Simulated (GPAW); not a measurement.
# MgB2: plasmons and their dispersion

Aim: the loss function of MgB2 against energy and momentum transfer, as electron energy-loss or inelastic X-ray scattering sees it.

Program: GPAW 26.7.0. Level of theory: DFT, PBE, plane-wave PAW (GPAW data sets), scalar-relativistic, RPA, finite momentum transfer. Results are calculated unless marked as measured.

**1. Starting point**

The structure is hexagonal, space group P6/mmm (No. 191). The conventional cell has a = 3.085 Å, b = 3.085 Å, c = 3.523 Å, α = 90.00°, β = 90.00°, γ = 120.00°. Nearest to Mg lie 12 B at 2.51 Å. B has 3 B at 1.78 Å and 6 Mg at 2.51 Å nearest. Farther neighbours are not listed.

Coordinates:

```cif
data_structure
_symmetry_space_group_name_H-M 'P6/mmm'
_symmetry_Int_Tables_number 191
_cell_length_a 3.0850
_cell_length_b 3.0850
_cell_length_c 3.5230
_cell_angle_alpha 90.000
_cell_angle_beta 90.000
_cell_angle_gamma 120.000
_cell_volume 29.04
loop_
_atom_site_label
_atom_site_type_symbol
_atom_site_symmetry_multiplicity
_atom_site_Wyckoff_symbol
_atom_site_fract_x
_atom_site_fract_y
_atom_site_fract_z
_atom_site_occupancy
Mg1 Mg 1 a 0.00000 0.00000 0.00000 1
B1 B 2 d 0.66667 0.33333 0.50000 1
```

**2. Bands for the response**

The response needs many more empty bands than the density does.

This step: DFT, PBE, plane-wave PAW (GPAW data sets), scalar-relativistic, bands at fixed density (GPAW 26.7.0).

File nscf.py:

```python
from ase.dft.bandgap import bandgap
from gpaw import GPAW, FermiDirac

calc = GPAW('gs.gpw').fixed_density(kpts={'size': (18, 18, 12), 'gamma': True}, nbands=38, convergence={'bands': 32},
                                    occupations=FermiDirac(0.05), txt='nscf.txt')
print('gap (eV)', bandgap(calc, output=None)[0])
print('direct gap (eV)', bandgap(calc, direct=True, output=None)[0])
print('top band over the Fermi level (eV)', min(calc.get_eigenvalues(kpt=k)[31] for k in range(len(calc.get_ibz_k_points()))) - calc.get_fermi_level())
calc.write('full.gpw', mode='all')
```

Started as:

```bash
OMP_NUM_THREADS=1 python nscf.py
```

Numbers of over 12 decimals in the logs are rounded to 6 here.

Log:

```text
Diagonalizing LCAO Hamiltonian
Converting LCAO to pw mode
convergence criteria:
- Maximum integral of absolute [eigenst]ate change: 4e-08 eV^2 / valence electron
maximum number of iterations: 150

SCF iterations
|iter     |      energy | eigst |  dens |
|iter:   1||             | +3.34 |       |
|iter:   2||             | +1.84 |       |
|iter:   3||             | +0.55 |       |
[...]
|iter:  13||             | -6.52 |       |
|iter:  14||             | -7.06 |       |
|iter:  15||             | -7.55c|       |
SCF steps: 15
  __  _  _
 | _ |_)|_||  |
 |__||  | ||/\| - 26.7.0

Versions:
  Python: 3.12.14
  ASE:    3.29.0
  Numpy:  2.5.5
  Scipy:  1.18.1
  Libxc:  7.0.0

Input parameters:
  mode=PW(ecut=500.0),
  convergence={'bands': 32},
  gpts=array([16, 16, 20]),
  kpts=MonkhorstPack(size=(18, 18, 12), gamma=True),
  maxiter=150,
  nbands=38,
  occupations=Occupations(name='fermi-dirac', width=0.05, fixmagmom=False),
  parallel={},
  xc=XC(name='PBE')

--- standard output ---
gap (eV) 0.0
direct gap (eV) 0.0
top band over the Fermi level (eV) 38.412339
```

The job ended after 2.4 min (1 thread of Intel Xeon at 2.70GHz, shared host; peak memory 0.3 GiB).

**3. Loss at finite momentum**

At finite momentum transfer the loss function −Im 1/ε shows plasmons and single-particle transitions.

This step: DFT, PBE, plane-wave PAW (GPAW data sets), scalar-relativistic, RPA, finite momentum transfer (GPAW 26.7.0).

File eels.py:

```python
import numpy as np
from gpaw.response.df import DielectricFunction

df = DielectricFunction('full.gpw', frequencies={'type': 'nonlinear', 'domega0': 0.03, 'omega2': 8},
                        ecut=50,
                        eta=0.15,
                        nbands=32,
                        txt='df.txt')
for i, q_c in enumerate([[0.0555555556, 0.0000000000, 0.0000000000], [0.1666666667, 0.0000000000, 0.0000000000], [0.2222222222, 0.0000000000, 0.0000000000], [0.2777777778, 0.0000000000, 0.0000000000], [0.3333333333, 0.0000000000, 0.0000000000], [0.4444444444, 0.0000000000, 0.0000000000]]):
    df.get_eels_spectrum(xc='RPA', q_c=np.array(q_c), filename=f'eels_{i}.csv')
```

Started as:

```bash
OMP_NUM_THREADS=1 python eels.py
```

Log:

```text
Using integrator: PointIntegrator
NonLinearFrequencyDescriptor(from 0.000 to 122.319 eV, 557 points)
Nonperiodic BCs:  [False False False]
Using integrator: PointIntegrator
NonLinearFrequencyDescriptor(from 0.000 to 122.319 eV, 557 points)
Nonperiodic BCs:  [False False False]
Using integrator: PointIntegrator

Calculating chi0 body with:
    Ground state adapter containing:
    Number of spins: 1
    Number of kpoints: 3888
    Number of irreducible kpoints: 259
    Number of completely occupied states: 6
    Number of partially occupied states: 9

    Linear response parametrization:
    q_c: [0.0555555556, 0.0, 0.0]
    Number of frequency points: 557
    Planewave cutoff: 50.0
    Number of bands: 32
    Number of planewaves: 23
    Broadening (eta): 0.15

Integrating chi0 body.

Symmetries of q_c:
    Direct symmetries (Uq -> q): 4
    Indirect symmetries (TUq -> q): 0
In total 4 allowed symmetries.

1197 groups of equivalent kpoints. 69.212963% reduction.

Integral kind: spectral function
```

The job ended after 3.7 min (1 thread; peak memory 0.23 GiB).

This step gave:

```
centre of weight of the strongest loss peak in the window : 20.29 eV
```

The loss function −Im 1/ε(q,E) has structure finer than the step of the table below, so its rows give means over 2 eV, whole bins alone (the curve runs from 0 to 36 eV). Peaks (eV: height): q = 0.13 Å⁻¹ 20.4: 4.02; q = 0.39 Å⁻¹ 21.0: 3.75; q = 0.52 Å⁻¹ 20.8: 3.70; q = 0.65 Å⁻¹ 21.5: 3.49; q = 0.78 Å⁻¹ 21.8: 3.41.

The momentum lies along (0.87, 0.50, 0.00); sum at mesh points, not converged in k. Table of loss function −Im 1/ε(q,E) by energy loss; means over each step:

| energy loss (eV) | q = 0.13 Å⁻¹ | q = 0.39 Å⁻¹ | q = 0.52 Å⁻¹ | q = 0.65 Å⁻¹ | q = 0.78 Å⁻¹ | q = 1.05 Å⁻¹ |
| --- | --- | --- | --- | --- | --- | --- |
| 2 | 0.0679 | 0.0588 | 0.0553 | 0.0481 | 0.0388 | 0.0307 |
| 4 | 0.240 | 0.205 | 0.135 | 0.123 | 0.132 | 0.139 |
| 6 | 0.0860 | 0.132 | 0.207 | 0.217 | 0.174 | 0.121 |
| 8 | 0.0990 | 0.0933 | 0.0997 | 0.112 | 0.146 | 0.148 |
| 10 | 0.189 | 0.164 | 0.146 | 0.144 | 0.152 | 0.174 |
| 12 | 0.288 | 0.270 | 0.245 | 0.222 | 0.210 | 0.211 |
| 14 | 0.515 | 0.470 | 0.444 | 0.398 | 0.338 | 0.279 |
| 16 | 0.982 | 0.828 | 0.719 | 0.637 | 0.589 | 0.407 |
| 18 | 1.95 | 1.62 | 1.38 | 1.17 | 0.934 | 0.728 |
| 20 | 3.50 | 3.15 | 2.82 | 2.34 | 1.86 | 1.15 |
| 22 | 2.37 | 2.72 | 2.93 | 3.00 | 2.99 | 2.28 |
| 24 | 1.11 | 1.23 | 1.34 | 1.49 | 1.67 | 1.91 |
| 26 | 0.590 | 0.629 | 0.665 | 0.727 | 0.793 | 0.951 |
| 28 | 0.321 | 0.340 | 0.365 | 0.446 | 0.508 | 0.638 |
| 30 | 0.160 | 0.202 | 0.245 | 0.320 | 0.398 | 0.607 |
| 32 | 0.165 | 0.187 | 0.208 | 0.247 | 0.295 | 0.486 |
| 34 | 0.133 | 0.144 | 0.157 | 0.185 | 0.221 | 0.330 |

**4. Summary of results**

- centre of weight of the strongest loss peak in the window (loss at finite momentum, q = 0.13 per Å): 20.3 eV

At q = 0.13 Å⁻¹ the loss function has distinct maxima near 4.0 eV and 20.4 eV. Loss at finite momentum: the centre of weight of the main loss peak, taken over the points above half height, moves from 20.3 eV at q = 0.13 Å⁻¹ to 22.7 eV at 1.05 Å⁻¹. Heights and fine structure depend on the k-mesh and the broadening typed. The window ends at 36 eV, and stronger loss can lie above it. 

[Machine, clock and banner lines and Python warnings are left out of the logs.]

[Logs are printed without paths, hosts, clocks, repeated set-up lines and the standing remarks that a program may print on its own settings, such as how far it seeks lower states.]

[Hosts, paths, dates, database ids (printed as entryN), source tags and the programs' standing remarks are cut or masked in the printed files.]
